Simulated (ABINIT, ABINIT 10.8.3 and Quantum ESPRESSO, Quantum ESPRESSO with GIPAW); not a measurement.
# TlBr in space group Pm-3m: GIPAW and the converse approach side by side

How well do two plane-wave methods agree on the shieldings of TlBr in space group Pm-3m?

Program: ABINIT 10.8.3 and Quantum ESPRESSO with GIPAW. Level of theory: DFT, plane-wave PAW; levels as the steps name them. Results are calculated unless marked as measured.

## 1. The structure

It takes space group Pm-3m (No. 221, cubic). Conventional cell: a = 3.980 Å, b = 3.980 Å, c = 3.980 Å, α = 90.00°, β = 90.00°, γ = 90.00°. Tl has 8 Br at 3.45 Å nearest. Nearest to Br lie 8 Tl at 3.45 Å. Farther neighbours and most contacts between anions are not listed.

Coordinates:

```cif
data_structure
_symmetry_space_group_name_H-M 'P 1'
_symmetry_Int_Tables_number 1
_cell_length_a 3.9800
_cell_length_b 3.9800
_cell_length_c 3.9800
_cell_angle_alpha 90.000
_cell_angle_beta 90.000
_cell_angle_gamma 90.000
_cell_volume 63.04
loop_
_atom_site_label
_atom_site_type_symbol
_atom_site_fract_x
_atom_site_fract_y
_atom_site_fract_z
_atom_site_occupancy
Tl1 Tl 0.00000 0.00000 0.00000 1
Br2 Br 0.50000 0.50000 0.50000 1
```

## 2. GIPAW: ground state

The first road is linear response to a uniform field, which keeps the symmetry and yields every site at once.

A patched development version of Quantum ESPRESSO; PAW files made with ld1.x from the pslibrary 1.0.0 recipes.

scf.in

```
&control
  calculation = 'scf'
  prefix = 'x'
  outdir = './tmp/'
  pseudo_dir = './'
/
&system
  ibrav = 0
  nat = 2
  ntyp = 2
  ecutwfc = 65
  ecutrho = 390
  nbnd = 17
/
&electrons
  conv_thr = 1.0d-10
  mixing_beta = 0.7
  electron_maxstep = 100
/
ATOMIC_SPECIES
  Tl 204.380 Tl.pbe-dn-kjpaw_psl.1.0.0-gipaw.UPF
  Br 79.904 Br.pbe-dn-kjpaw_psl.1.0.0-gipaw.UPF
CELL_PARAMETERS angstrom
  3.98000000 0.00000000 0.00000000
  0.00000000 3.98000000 0.00000000
  0.00000000 0.00000000 3.98000000
ATOMIC_POSITIONS crystal
  Tl 0.00000000 0.00000000 0.00000000
  Br 0.50000000 0.50000000 0.50000000
K_POINTS automatic
  4 4 4 0 0 0
```

Command:

```
mpirun -np 4 pw.x -nk 4 -in scf.in > scf.out
```

Numbers of over 12 decimals in the logs are rounded to 6 here.

The program printed:

```text
[...]
as large as its charge; the limit is 4.5
     Functions over the limit replaced by smooth ones with the moment of the charge, as mend_augmentation asks: 1
     This moves results (see INPUT_PW). Waves and levels in the save fit builds from 8.0dev_s219 on
     using ibrav=0 with symmetry is DISCOURAGED, use correct ibrav instead

     bravais-lattice index     =            0
     lattice parameter (alat)  =       7.5211  a.u.
     unit-cell volume          =     425.4473 (a.u.)^3
     number of atoms/cell      =            2
     number of atomic types    =            2
     number of electrons       =        30.00
     number of Kohn-Sham states=           17
     kinetic-energy cutoff     =      65.0000  Ry
     charge density cutoff     =     390.0000  Ry
     scf convergence threshold =      1.0E-10
     mixing beta               =       0.7000
     number of iterations used =            8  plain     mixing
     Exchange-correlation= SLA-PW-PBX-PBC
                           (   1   4   3   4   0   0   0)
[...]
Tl               13.00   204.38000     Tl( 1.00)
     Br               17.00    79.90400     Br( 1.00)

     48 Sym. Ops., with inversion, found
[...]
number of k points=    10
[...]
Dense  grid:    55467 G-vectors     FFT dimensions: (  48,  48,  48)

     Smooth grid:    30095 G-vectors     FFT dimensions: (  40,  40,  40)

     Initial potential from superposition of free atoms

     starting charge      29.9951, renormalised to      30.0000
     Starting wfcs are   18 randomized atomic wfcs

     Self-consistent Calculation

     iteration #  1     ecut=    65.00 Ry     beta= 0.70
     Davidson diagonalization with overlap
     ethr =  1.00E-02,  avg # of iterations =  2.1

     Threshold (ethr) on eigenvalues was too large:
     Diagonalizing with lowered threshold

     Davidson diagonalization with overlap
     ethr =  1.95E-04,  avg # of iterations =  2.6

     total energy              =   -1287.74287491 Ry
     estimated scf accuracy    <       0.05560928 Ry

     iteration #  2     ecut=    65.00 Ry     beta= 0.70
     Davidson diagonalization with overlap
     ethr =  1.85E-04,  avg # of iterations =  2.5

     total energy              =   -1287.75843670 Ry
     estimated scf accuracy    <       0.02402663 Ry

     iteration #  3     ecut=    65.00 Ry     beta= 0.70
[...]
total energy              =   -1287.76407576 Ry
     estimated scf accuracy    <       0.00022024 Ry

[...]
total energy              =   -1287.76416437 Ry
[...]
iteration #  8     ecut=    65.00 Ry     beta= 0.70
     Davidson diagonalization with overlap
     ethr =  2.82E-11,  avg # of iterations =  2.2

     total energy              =   -1287.76416437 Ry
     estimated scf accuracy    <          4.9E-10 Ry

     iteration #  9     ecut=    65.00 Ry     beta= 0.70
     Davidson diagonalization with overlap
     ethr =  1.64E-12,  avg # of iterations =  2.0

     The highest empty levels of an scf can be off by 1 eV or more

     End of self-consistent calculation
     [one-electron energies left out]

     highest occupied, lowest unoccupied level (ev):     5.8911    7.7476

!    total energy              =   -1287.76416437 Ry
     total all-electron energy =    -45705.108540 Ry
     estimated scf accuracy    <          1.4E-11 Ry

     The total energy is the sum of the following terms:
     one-electron contribution =    -288.28065385 Ry
     hartree contribution      =     151.55938328 Ry
     xc contribution           =     -62.98933620 Ry
     ewald contribution        =    -219.90609759 Ry
     one-center paw contrib.   =    -868.14746001 Ry

     convergence has been achieved in   9 iterations
[...]
JOB DONE.
```

The job ended after 6.6 s (4 MPI ranks of Arm Neoverse V2, shared host; peak memory 0.46 GiB).

## 3. GIPAW: response

nmr.in

```
&inputgipaw
  job = 'nmr'
  prefix = 'x'
  tmp_dir = './tmp/'
  restart_mode = 'from_scratch'
  verbosity = 'low'
  q_gipaw = 0.01
  spline_ps = .true.
  conv_threshold = 1.0d-14
  use_nmr_macroscopic_shape = .false.
  pawproj(1) = .true.
  pawproj(2) = .true.
/
```

Command:

```
mpirun -np 4 gipaw.x -in nmr.in > nmr.out
```

The program printed:

```text
[banner, memory and clock lines left out]
[a note of our patched build left out]

     Parallelizing q-star over 1 images

     IMPORTANT: XC functional enforced from input :
     Exchange-correlation= PBE
                           (   1   4   3   4   0   0   0)
     Any further DFT definition will be discarded
     Please, verify this is what you really want

     In Br.pbe-dn-kjpaw_psl.1.0.0-gipaw.UPF the largest augmentation function (projectors 1 and 2, L = 0) is 11.1 times
     as large as its charge; the limit is 4.5
     Functions over the limit replaced by smooth ones with the moment of the charge, as in the saved run: 1

[...]
alpha_pv=    118.8313 eV

     spline_ps is .false., expect some extrapolation errors

     q-space interpolation up to    78.00 Rydberg

     GIPAW job: nmr
     NMR macroscopic correction: no
[...]
Computing the magnetic susceptibility     isolve=0    ethr=  0.1000E-13
     Starting from scratch
     k-point #    1 of    10      pool #  1    cpu time:       0.8
     ATTENTION: ik=   1  ibnd= 16  eigenvalues differ too much!
        13.1128     12.9090
     ATTENTION: ik=   1  ibnd= 17  eigenvalues differ too much!
        13.1128     12.9090
     ATTENTION: ik=   1  ibnd= 16  eigenvalues differ too much!
        13.1128     12.8674
     ATTENTION: ik=   1  ibnd= 17  eigenvalues differ too much!
        13.1128     12.9099
     ATTENTION: ik=   1  ibnd= 16  eigenvalues differ too much!
        13.1128     12.8674
     ATTENTION: ik=   1  ibnd= 17  eigenvalues differ too much!
        13.1128     12.9099
     ATTENTION: ik=   1  ibnd= 16  eigenvalues differ too much!
        13.1128     12.8674
     ATTENTION: ik=   1  ibnd= 17  eigenvalues differ too much!
        13.1128     12.9099
     ATTENTION: ik=   1  ibnd= 16  eigenvalues differ too much!
        13.1128     12.8674
     ATTENTION: ik=   1  ibnd= 17  eigenvalues differ too much!
        13.1128     12.9099
     ATTENTION: ik=   1  ibnd= 16  eigenvalues differ too much!
        13.1128     12.8674
     ATTENTION: ik=   1  ibnd= 17  eigenvalues differ too much!
        13.1128     12.9099
     ATTENTION: ik=   1  ibnd= 16  eigenvalues differ too much!
        13.1128     12.8674
     ATTENTION: ik=   1  ibnd= 17  eigenvalues differ too much!
        13.1128     12.9099
[...]
End of magnetic susceptibility calculation

     f-sum rule (1st term):
           -22.3116          0.0000          0.0000
             0.0000        -22.3116          0.0000
             0.0000          0.0000        -22.3116

     f-sum rule (2nd term):
            -0.0442          0.0000          0.0000
             0.0000         -0.0442          0.0000
             0.0000          0.0000         -0.0442

     f-sum rule (should be   -22.1523):
           -22.3558          0.0000          0.0000
             0.0000        -22.3558          0.0000
             0.0000          0.0000        -22.3558

[... susceptibilities left out ...]
     Contributions to the NMR chemical shifts: -------------------------------

     Macroscopic shape contribution in ppm:                    0.00
             0.0000          0.0000          0.0000
             0.0000          0.0000          0.0000
             0.0000          0.0000          0.0000

     Core contribution in ppm:

     Atom  1  Tl  pos: (  0.000000  0.000000  0.000000)  core sigma:       10874.08
     Atom  2  Br  pos: (  0.500000  0.500000  0.500000)  core sigma:        2721.38

     Bare contribution in ppm:

     Atom  1  Tl  pos: (  0.000000  0.000000  0.000000)  bare sigma:         125.23
[...]
Atom  2  Br  pos: (  0.500000  0.500000  0.500000)  bare sigma:          29.79
[...]
Diamagnetic contribution in ppm:

     Atom  1  Tl  pos: (  0.000000  0.000000  0.000000)  dia sigma:          31.60
[...]
Atom  2  Br  pos: (  0.500000  0.500000  0.500000)  dia sigma:         340.98
[...]
Paramagnetic contribution in ppm:

     Atom  1  Tl  pos: (  0.000000  0.000000  0.000000)  para sigma:         -94.41
[...]
Atom  2  Br  pos: (  0.500000  0.500000  0.500000)  para sigma:       -2270.45
[...]
Paramagnetic US occ-occ contribution in ppm:

     Atom  1  Tl  pos: (  0.000000  0.000000  0.000000)  para_oo sigma:          -1.53
[...]
Atom  2  Br  pos: (  0.500000  0.500000  0.500000)  para_oo sigma:           1.22
[...]
Paramagnetic US L_R Q_R contribution in ppm:

     Atom  1  Tl  pos: (  0.000000  0.000000  0.000000)  para_lq sigma:       -1927.02
[...]
Atom  2  Br  pos: (  0.500000  0.500000  0.500000)  para_lq sigma:        -502.01
[...]
Total NMR chemical shifts in ppm: ---------------------------------------
     (adopting the Simpson convention for anisotropy and asymmetry)-----------

     Atom  1  Tl  pos: (  0.000000  0.000000  0.000000)  Total sigma:        9007.94
[...]
Tl      1    anisotropy:      0.00    eta:    0.0000
[...]
Atom  2  Br  pos: (  0.500000  0.500000  0.500000)  Total sigma:         320.91
[...]
Br      2    anisotropy:      0.00    eta:    0.0000
[...]
```

It took 56 s on 4 MPI ranks; peak memory 0.35 GiB; 3.8 min of CPU time.

[end of part 1 of 2]

[Banner, clock, file and dataset-listing lines were taken out of the logs.]

[Logs are printed without paths, hosts, clocks, repeated set-up lines and the standing remarks that a program may print on its own settings, such as how far it seeks lower states.]

[Hosts, paths, dates, database ids (printed as entryN), source tags and the programs' standing remarks are cut or masked in the printed files.]

[This study's Quantum ESPRESSO runs used a patched development version (8.0dev).]
